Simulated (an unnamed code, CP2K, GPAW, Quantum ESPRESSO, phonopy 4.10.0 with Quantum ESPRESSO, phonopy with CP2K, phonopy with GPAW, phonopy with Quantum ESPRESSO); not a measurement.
**Osmium (P6_3/mmc): frozen phonons in the unit cell**

Aim: the zone-centre modes of Osmium (P6_3/mmc) from the forces on displaced atoms, in more than one program.

Program: Quantum ESPRESSO 7.5. Level of theory: DFT LDA, scalar-relativistic, plane waves, JTH PAW pseudopotentials (first level). Results are calculated unless marked as measured.

## (1) Set-up

The structure is hexagonal, space group P6_3/mmc (No. 194). Conventional cell: a = 2.734 Å, b = 2.734 Å, c = 4.320 Å, α = 90.00°, β = 90.00°, γ = 120.00°. Os has 12 Os at 2.68 to 2.73 Å nearest.

## (2) A probe with smearing

A cheap run with smearing and empty bands tells whether the crystal has a gap, which sets the smearing width and the k meshes later on.

This step: DFT LDA, scalar-relativistic, plane waves, PAW (unnamed code).

input.yaml

```yaml
crystal:
  lattice:
    - [2.7341, 0.0, 0.0]
    - [-1.36705, 2.36780006, 0.0]
    - [0.0, 0.0, 4.3197]
  atoms:
    - { symbol: Os, position: [0.33333333, 0.66666667, 0.25] }
    - { symbol: Os, position: [0.66666667, 0.33333333, 0.75] }
kpoints:
  mp_grid: { grid: [9, 9, 4] }
hamiltonian:
  xc: lda
scf:
  occupations: { method: gaussian, width: 0.1 }
output:
  forces: true
  stress: true
  eigenvalues: true
```

Launch:

```console
dft run input.yaml --threads 4 --pin off --max-ram 9216MiB --backend cpu --events-out ev --progress --plain --runs-dir out
```

Numbers of over 12 decimals in the logs are rounded to 6 here.

Log:

```text
Engine: dft, x86_64-unknown-linux-gnu
Pseudopotentials: kind: paw
Pseudopotential: Os, paw, valence charge 16, recommended cutoff 420 eV (normal), Os.paw
Functional definition: SPW92
  exchange = slater_x
  correlation = pw_c
Crystal: 2 atoms, lattice volume = 27.965 Å³
Basis set: ecut = 420 eV, 537 PW (Γ)
Bands: 20, of which v1, the nominal top of the filled ones, is band 16 counted from 1 (15 counted from 0)
Symmetry: 24 space group operations
Space group: P63/mmc (ITA 194), of the structure as read, at distance tolerance 3.0e-5 Å
k-points: 36 of 324
Non-local potential: Os, projectors of the file, l = 0: 3, l = 1: 2, l = 2: 2, l = 3: 1
PAW form: soft (Blöchl's): semilocal exchange-correlation on the pseudo side does not see the compensation charge
PAW frozen core: Os, regenerated for the run's functional, and the local potential with it (the file was generated under x = pbe(κ = 0.804, μ = 0.219515), c = pbe(β = 0.066725))
[...]
E_ewald      = -4418.580280
  E_core_change = 0.725468  (= ΣΔE_core)
  E_smearing   = -0.002370  (= −TS)
  E_closure    = 0.000000  (closes the sum)
  Σ components = -22236.984715   (vs F -22236.984715, Δ=0.00e0)
--- Forces (eV/Å), atoms counted from 1 ---
  atom   1  Os    -0.00000000    -0.00000000     0.00000000
  atom   2  Os     0.00000000     0.00000000    -0.00000000
  max |Σ_I F_I| component: 1.85e-17 eV/Å
--- Stress (GPa, compression-positive) ---
       -8.341369       0.000000      -0.000000
        0.000000      -8.341369       0.000000
       -0.000000       0.000000      -9.649479
  P = ⅓ Tr σ = -8.7774 GPa (-87.774 kbar)
--- Band table (eV; the first three rows and the last of 36) ---
  k-point 0: bands = [... 12 lower, 22.8421, 23.4274, 23.4274, 24.0840, 24.0840, 25.7530, 27.3438, 27.3438]
  k-point 1: bands = [... 12 lower, 22.4438, 22.9956, 22.9956, 23.7977, 25.0356, 25.0356, 27.3403, 27.3403]
  k-point 2: bands = [... 12 lower, 22.3930, 22.3930, 22.3930, 22.3930, 26.5527, 26.5527, 26.5527, 26.5527]
  k-point 35: bands = [... 12 lower, 22.2452, 22.2452, 24.2800, 24.2800, 27.2806, 27.2806, 34.0357, 34.0357]
[key lines of the parts left out:]
SCF converged after 6 iterations
Free energy (F): -22236.984715 eV
Fermi energy:    25.805973 eV
```

Elapsed: 0.56 s, on 4 threads of Intel Xeon Platinum 8259CL at 2.50GHz (Skylake/Cascade Lake), shared host; peak memory 0.34 GiB; 1.2 s of CPU time.

Worked out from the results:

```yaml
pressure: -8.777 GPa
volume_per_atom: 13.98 Å³
gap_on_the_k_mesh: 0 eV
```

No gap opens on this mesh, so smearing is kept; the start stands at -8.8 GPa.

## (3) The level's own cell, Quantum ESPRESSO LDA

A level has its own equilibrium cell, which is sought here; levels that aren't relaxed below take the first one's cell. Plane waves with JTH PAW potentials: the basis doesn't move with the atoms and converges with the cutoff.

This step: DFT LDA, scalar-relativistic, plane waves, JTH PAW pseudopotentials (Quantum ESPRESSO 7.5).

relax.py

```python
import os
import numpy as np
from ase.io import read, write
from ase.calculators.espresso import Espresso, EspressoProfile
from ase.constraints import FixSymmetry
from ase.optimize import BFGS
from ase.filters import FrechetCellFilter

def calculator(label):
    return Espresso(profile=EspressoProfile(command='mpirun -n 4 pw.x -nk 4', pseudo_dir=os.path.abspath('pseudo')), directory=label,
                    pseudopotentials={'Os': 'Os.upf'}, kpts=(18, 18, 10),
                    input_data=dict(ecutwfc=54.0, ecutrho=270.0, occupations='smearing', smearing='fd', degauss=0.00735, conv_thr=1e-10,
                                    mixing_beta=0.7, electron_maxstep=200, tprnfor=True, tstress=True))

atoms = read('POSCAR')
atoms.set_constraint(FixSymmetry(atoms, symprec=1e-3))
atoms.calc = calculator('relax')
opt = BFGS(FrechetCellFilter(atoms), trajectory='relax.traj')
if not opt.run(fmax=0.002, steps=80):
    raise RuntimeError('relaxation not converged')
print('cell', atoms.cell.cellpar().round(4), 'volume per atom', round(atoms.get_volume() / len(atoms), 4))
```

POSCAR

```
Os
 1.0000000000000000
     2.7341000000000002    0.0000000000000000    0.0000000000000000
    -1.3670500000000001    2.3678000600000000    0.0000000000000000
     0.0000000000000000    0.0000000000000000    4.3197000000000001
 Os 
   2
Direct
  0.3333333300000000  0.6666666700000000  0.2500000000000000
  0.6666666700000000  0.3333333300000000  0.7499999999999999
```

Launch:

```console
python relax.py
```

Log:

```text
[clock times left out]
Step          Energy          fmax
BFGS:    0   -18453.825162        0.772814
BFGS:    1   -18453.839248        0.147156
BFGS:    2   -18453.839769        0.014853
BFGS:    3   -18453.839772        0.007012
BFGS:    4   -18453.839773        0.001120
cell [  2.7163   2.7163   4.2918  90.      90.     120.    ] volume per atom 13.7112
```

The steps of the relaxation:

```csv
step,energy less that of the first step (eV),volume (Å³)
1,0.0000,27.96
2,-0.0141,27.52
3,-0.0146,27.42
4,-0.0146,27.42
5,-0.0146,27.42
```

```
conventional cell, symmetrised  before  after  change
                         a (Å)   2.734  2.716  -0.7 %
                         b (Å)   2.734  2.716  -0.7 %
                         c (Å)   4.320  4.292  -0.6 %
              volume (Å³/atom)   13.98  13.71  -1.9 %
```

The relaxed structure:

```cif
data_structure
_symmetry_space_group_name_H-M 'P 1'
_symmetry_Int_Tables_number 1
_cell_length_a 2.7163
_cell_length_b 2.7163
_cell_length_c 4.2918
_cell_angle_alpha 90.000
_cell_angle_beta 90.000
_cell_angle_gamma 120.000
_cell_volume 27.42
loop_
_atom_site_label
_atom_site_type_symbol
_atom_site_fract_x
_atom_site_fract_y
_atom_site_fract_z
_atom_site_occupancy
Os1 Os 0.33333 0.66667 0.25000 1
Os2 Os 0.66667 0.33333 0.75000 1
```

Worked out from the results:

```
volume per atom : 13.71 Å³
```

The cutoff is raised for this step, since the stress converges more slowly than the forces and a low one would shrink the cell.

## (4) Forces on displaced atoms, Quantum ESPRESSO LDA (own cell)

At the zone centre all cells move alike, so single atoms of the unit cell are moved, by 0.03 Å along the few directions that symmetry leaves unlike.

forces.py

```python
import os
import numpy as np
from ase.io import read, write
from ase.calculators.espresso import Espresso, EspressoProfile
from glob import glob

def calculator(label):
    return Espresso(profile=EspressoProfile(command='mpirun -n 4 pw.x -nk 4', pseudo_dir=os.path.abspath('pseudo')), directory=label,
                    pseudopotentials={'Os': 'Os.upf'}, kpts=(18, 18, 10),
                    input_data=dict(ecutwfc=40.0, ecutrho=200.0, occupations='smearing', smearing='fd', degauss=0.00735, conv_thr=1e-10,
                                    mixing_beta=0.7, electron_maxstep=200, tprnfor=True, tstress=False))

forces = []
for name in sorted(glob('POSCAR-*')):
    atoms = read(name, format='vasp')
    atoms.calc = calculator(name.replace('POSCAR', 'disp'))
    forces.append(atoms.get_forces())
    print(name, 'energy', round(atoms.get_potential_energy(), 6), 'eV  largest force', round(float(abs(forces[-1]).max()), 5), 'eV/A', flush=True)
np.save('forces.npy', np.array(forces))
```

POSCAR

```
Os
 1.0000000000000000
     2.7162518720113584    0.0000000000000000    0.0000000000000000
    -1.3581259110056794    2.3523431386726310    0.0000000000000000
     0.0000000000000000    0.0000000000000000    4.2917506000000003
 Os 
   2
Direct
  0.3333333333333333  0.6666666666666666  0.2500000000000000
  0.6666666666666666  0.3333333333333333  0.7500000000000000
```

displace.py

```python
import phonopy
from phonopy.interface.calculator import read_crystal_structure, write_supercells_with_displacements

cell, info = read_crystal_structure('POSCAR', interface_mode='vasp')
ph = phonopy.Phonopy(cell, supercell_matrix=[1, 1, 1], primitive_matrix='P')
ph.generate_displacements(distance=0.03)
write_supercells_with_displacements('vasp', ph.supercell, ph.supercells_with_displacements)
ph.save('phonopy_disp.yaml')
print(len(ph.supercells_with_displacements), 'displaced supercells of', len(ph.supercell), 'atoms')
```

Launch:

```console
python displace.py
python forces.py
```

Log:

```text
POSCAR-001 energy -18453.830036 eV  largest force 0.45851 eV/A
```

The largest force component is 0.46 eV/Å. The forces are taken at 40 Ry, well under the cutoff of the relaxation, so they carry a larger basis error.

## (5) Force constants by phonopy, Quantum ESPRESSO LDA (own cell)

Forces over shifts give the constants, symmetry fills in the rest, and the drift of the forces is removed so that the acoustic modes vanish at Γ.

phonons.py

```python
import numpy as np
import phonopy

ph = phonopy.load('phonopy_disp.yaml', produce_fc=False, is_nac=False)
f = np.load('forces.npy')
ph.forces = f - f.mean(axis=1, keepdims=True)
ph.produce_force_constants()
ph.symmetrize_force_constants()
ph.run_qpoints([[0, 0, 0]])
print('THz', np.round(ph.qpoints.frequencies[0], 3))
ph.set_irreps([0, 0, 0], degeneracy_tolerance=0.05)
ph.show_irreps()
```

Launch:

```console
python phonons.py
```

Log:

```text
THz [0.    0.    0.    5.122 5.122 6.817]

-------------------------------
  Irreducible representations
-------------------------------
q-point: [0. 0. 0.]
Point group: 6/mmm
Point group at q-point: 6/mmm

Original rotation matrices:

     1         2         3         4         5         6
 --------  --------  --------  --------  --------  --------
  1  0  0  -1  0  0   1 -1  0  -1  1  0   0 -1  0   0  1  0
  0  1  0   0 -1  0   1  0  0  -1  0  0   1 -1  0  -1  1  0
  0  0  1   0  0 -1   0  0  1   0  0 -1   0  0  1   0  0 -1

     7         8         9        10        11        12
 --------  --------  --------  --------  --------  --------
 -1  0  0   1  0  0  -1  1  0   1 -1  0   0  1  0   0 -1  0
  0 -1  0   0  1  0  -1  0  0   1  0  0  -1  1  0   1 -1  0
  0  0  1   0  0 -1   0  0  1   0  0 -1   0  0  1   0  0 -1

    13        14        15        16        17        18
 --------  --------  --------  --------  --------  --------
  0 -1  0   0  1  0  -1  0  0   1  0  0  -1  1  0   1 -1  0
 -1  0  0   1  0  0  -1  1  0   1 -1  0   0  1  0   0 -1  0
  0  0 -1   0  0  1   0  0 -1   0  0  1   0  0 -1   0  0  1

    19        20        21        22        23        24
 --------  --------  --------  --------  --------  --------
  0  1  0   0 -1  0   1  0  0  -1  0  0   1 -1  0  -1  1  0
  1  0  0  -1  0  0   1 -1  0  -1  1  0   0 -1  0   0  1  0
  0  0 -1   0  0  1   0  0 -1   0  0  1   0  0 -1   0  0  1

Transformation matrix:

 1.000  0.000  0.000
 0.000  1.000  0.000
 0.000  0.000  1.000

Rotation matrices after transformation matrix:

     E         i        C6        S3        C3        S6
 --------  --------  --------  --------  --------  --------
  1  0  0  -1  0  0   1 -1  0  -1  1  0   0 -1  0   0  1  0
  0  1  0   0 -1  0   1  0  0  -1  0  0   1 -1  0  -1  1  0
  0  0  1   0  0 -1   0  0  1   0  0 -1   0  0  1   0  0 -1

    C2        sgh       C3        S6        C6        S3
 --------  --------  --------  --------  --------  --------
 -1  0  0   1  0  0  -1  1  0   1 -1  0   0  1  0   0 -1  0
  0 -1  0   0  1  0  -1  0  0   1  0  0  -1  1  0   1 -1  0
  0  0  1   0  0 -1   0  0  1   0  0 -1   0  0  1   0  0 -1

   C2''       sgv       C2'       sgd      C2''       sgv
 --------  --------  --------  --------  --------  --------
  0 -1  0   0  1  0  -1  0  0   1  0  0  -1  1  0   1 -1  0
 -1  0  0   1  0  0  -1  1  0   1 -1  0   0  1  0   0 -1  0
  0  0 -1   0  0  1   0  0 -1   0  0  1   0  0 -1   0  0  1

    C2'       sgd      C2''       sgv       C2'       sgd
 --------  --------  --------  --------  --------  --------
  0  1  0   0 -1  0   1  0  0  -1  0  0   1 -1  0  -1  1  0
  1  0  0  -1  0  0   1 -1  0  -1  1  0   0 -1  0   0  1  0
  0  0 -1   0  0  1   0  0 -1   0  0  1   0  0 -1   0  0  1

Character table:

  1 (  -0.000): Not found. Try adjusting tolerance value in IRREPS.
    ( 3,   0.0) ( 3, 180.0) ( 2,   0.0) ( 2, 180.0) ( 0,   0.0) ( 0,   0.0)
    ( 1, 180.0) ( 1,   0.0) ( 0,   0.0) ( 0,   0.0) ( 2,   0.0) ( 2, 180.0)
    ( 1, 180.0) ( 1,   0.0) ( 1, 180.0) ( 1,   0.0) ( 1, 180.0) ( 1,   0.0)
    ( 1, 180.0) ( 1,   0.0) ( 1, 180.0) ( 1,   0.0) ( 1, 180.0) ( 1,   0.0)

  4 (   5.122): E2g
    ( 2,   0.0) ( 2,   0.0) ( 1, 180.0) ( 1, 180.0) ( 1, 180.0) ( 1, 180.0)
    ( 2,   0.0) ( 2,   0.0) ( 1, 180.0) ( 1, 180.0) ( 1, 180.0) ( 1, 180.0)
    ( 0,   0.0) ( 0,   0.0) ( 0,   0.0) ( 0,   0.0) ( 0,   0.0) ( 0,   0.0)
    ( 0,   0.0) ( 0,   0.0) ( 0,   0.0) ( 0,   0.0) ( 0,   0.0) ( 0,   0.0)

  6 (   6.817): B1g
    ( 1,   0.0) ( 1,   0.0) ( 1, 180.0) ( 1, 180.0) ( 1,   0.0) ( 1,   0.0)
    ( 1, 180.0) ( 1, 180.0) ( 1,   0.0) ( 1,   0.0) ( 1, 180.0) ( 1, 180.0)
    ( 1, 180.0) ( 1, 180.0) ( 1,   0.0) ( 1,   0.0) ( 1, 180.0) ( 1, 180.0)
    ( 1,   0.0) ( 1,   0.0) ( 1, 180.0) ( 1, 180.0) ( 1,   0.0) ( 1,   0.0)
```

Numbers from this step:

| Property | Result |
| --- | --- |
| highest optical zone-centre mode (no LO-TO term) | 227.4 cm⁻¹ |
| lowest optical zone-centre mode | 170.8 cm⁻¹ |

No LO-TO term; unit eigenvectors of the mass-weighted matrix. Modes at Γ:

```
mode  frequency (cm⁻¹)
   1               0.0
   2               0.0
   3               0.0
   4             170.9
   5             170.9
   6             227.4
```

Displacements in mode 5 (170.9 cm⁻¹), the largest set to 1:
```
Os1  0.00  1.00  0.00
Os2  0.00 -1.00  0.00
```

Displacements in mode 6 (227.4 cm⁻¹), the largest set to 1:
```
Os1  0.00  0.00  1.00
Os2  0.00  0.00 -1.00
```

The lowest optical mode at Γ lies at 171 cm⁻¹.

## (6) The level's own cell, GPAW LDA

A level has its own equilibrium cell, which is sought here; levels that aren't relaxed below take the first one's cell. Plane waves don't move with the atoms and converge with the cutoff; the PAW setups add fixed atomic parts.

This step: DFT LDA, scalar-relativistic, plane waves, GPAW PAW setups (GPAW 26.7.0).

relax.py

```python
import os
import numpy as np
from ase.io import read, write
from gpaw import GPAW, PW, FermiDirac
from ase.constraints import FixSymmetry
from ase.optimize import BFGS
from ase.filters import FrechetCellFilter

def calculator(label):
    return GPAW(mode=PW(650), xc='LDA', kpts={'size': (18, 18, 10), 'gamma': True}, occupations=FermiDirac(0.1),
                convergence={'forces': 1e-4, 'density': 1e-7}, maxiter=200, txt=label + '.txt')

atoms = read('POSCAR')
atoms.set_constraint(FixSymmetry(atoms, symprec=1e-3))
atoms.calc = calculator('relax')
opt = BFGS(FrechetCellFilter(atoms), trajectory='relax.traj')
if not opt.run(fmax=0.002, steps=80):
    raise RuntimeError('relaxation not converged')
print('cell', atoms.cell.cellpar().round(4), 'volume per atom', round(atoms.get_volume() / len(atoms), 4))
```

POSCAR is that of step 4.

Launch:

```console
mpirun -n 4 gpaw python relax.py
```

Log:

```text
[clock times left out]
Step          Energy          fmax
BFGS:    0      -25.438983        0.407259
BFGS:    1      -25.442765        0.075544
BFGS:    2      -25.442908        0.004722
BFGS:    3      -25.442909        0.002340
BFGS:    4      -25.442909        0.000253
cell [  2.7071   2.7071   4.2768  90.      90.     120.    ] volume per atom 13.5717
cell [  2.7071   2.7071   4.2768  90.      90.     120.    ] volume per atom 13.5717
cell [  2.7071   2.7071   4.2768  90.      90.     120.    ] volume per atom 13.5717
cell [  2.7071   2.7071   4.2768  90.      90.     120.    ] volume per atom 13.5717
```

Relaxation path:

```csv
step,energy less that of the first step (eV),volume (Å³)
1,0.0000,27.42
2,-0.0038,27.20
3,-0.0039,27.14
4,-0.0039,27.14
5,-0.0039,27.14
```

```csv
"conventional cell, symmetrised",before,after,change
a (Å),2.716,2.707,-0.3 %
b (Å),2.716,2.707,-0.3 %
c (Å),4.292,4.277,-0.3 %
volume (Å³/atom),13.71,13.57,-1.0 %
```

The relaxed structure:

```xyz
2
Lattice="2.7071 0.0000 0.0000 -1.3536 2.3444 0.0000 0.0000 0.0000 4.2768" Properties=species:S:1:pos:R:3 pbc="T T T"
Os    0.0000    1.5630    1.0692
Os    1.3536    0.7815    3.2076
```

Numbers from this step:

* volume per atom: 13.57 Å³

Its volume is 1.0 % below that of the first level. The cutoff is raised for this step, since the stress converges more slowly than the forces and a low one would shrink the cell.

## (7) Displaced cells, GPAW LDA (own cell)

forces.py

```python
import os
import numpy as np
from ase.io import read, write
from gpaw import GPAW, PW, FermiDirac
from glob import glob
from ase.parallel import parprint, world

def calculator(label):
    return GPAW(mode=PW(600), xc='LDA', kpts={'size': (18, 18, 10), 'gamma': True}, occupations=FermiDirac(0.1),
                convergence={'forces': 1e-4, 'density': 1e-7}, maxiter=200, txt=label + '.txt')

forces = []
for name in sorted(glob('POSCAR-*')):
    atoms = read(name, format='vasp')
    atoms.calc = calculator(name.replace('POSCAR', 'disp'))
    forces.append(atoms.get_forces())
    parprint(name, 'energy', round(atoms.get_potential_energy(), 6), 'eV  largest force', round(float(abs(forces[-1]).max()), 5), 'eV/A', flush=True)
if world.rank == 0:
    np.save('forces.npy', np.array(forces))
```

POSCAR

```
Os
 1.0000000000000000
     2.7071280965943831    0.0000000000000000    0.0000000000000000
    -1.3535640232971917    2.3444417173831065    0.0000000000000000
     0.0000000000000000    0.0000000000000000    4.2767615999999995
 Os 
   2
Direct
  0.3333333333333333  0.6666666666666666  0.2500000000000000
  0.6666666666666665  0.3333333333333333  0.7500000000000000
```

displace.py is that of step 4.

Launch:

```console
python displace.py
mpirun -n 4 gpaw python forces.py
```

Log:

```text
POSCAR-001 energy -25.414708 eV  largest force 0.44912 eV/A
```

Hardware: 4 MPI ranks.

Worked out from the results:

- net force left over, by displaced cell: 0 eV/Å

The largest force component is 0.45 eV/Å.

(Part 1 of 2 ends here.)

[Host names and launcher messages were left out of these logs when they were recorded.]

[Logs are printed without paths, hosts, clocks, repeated set-up lines and the standing remarks that a program may print on its own settings, such as how far it seeks lower states.]

[Hosts, paths, dates, database ids (printed as entryN), source tags and the programs' standing remarks are cut or masked in the printed files.]
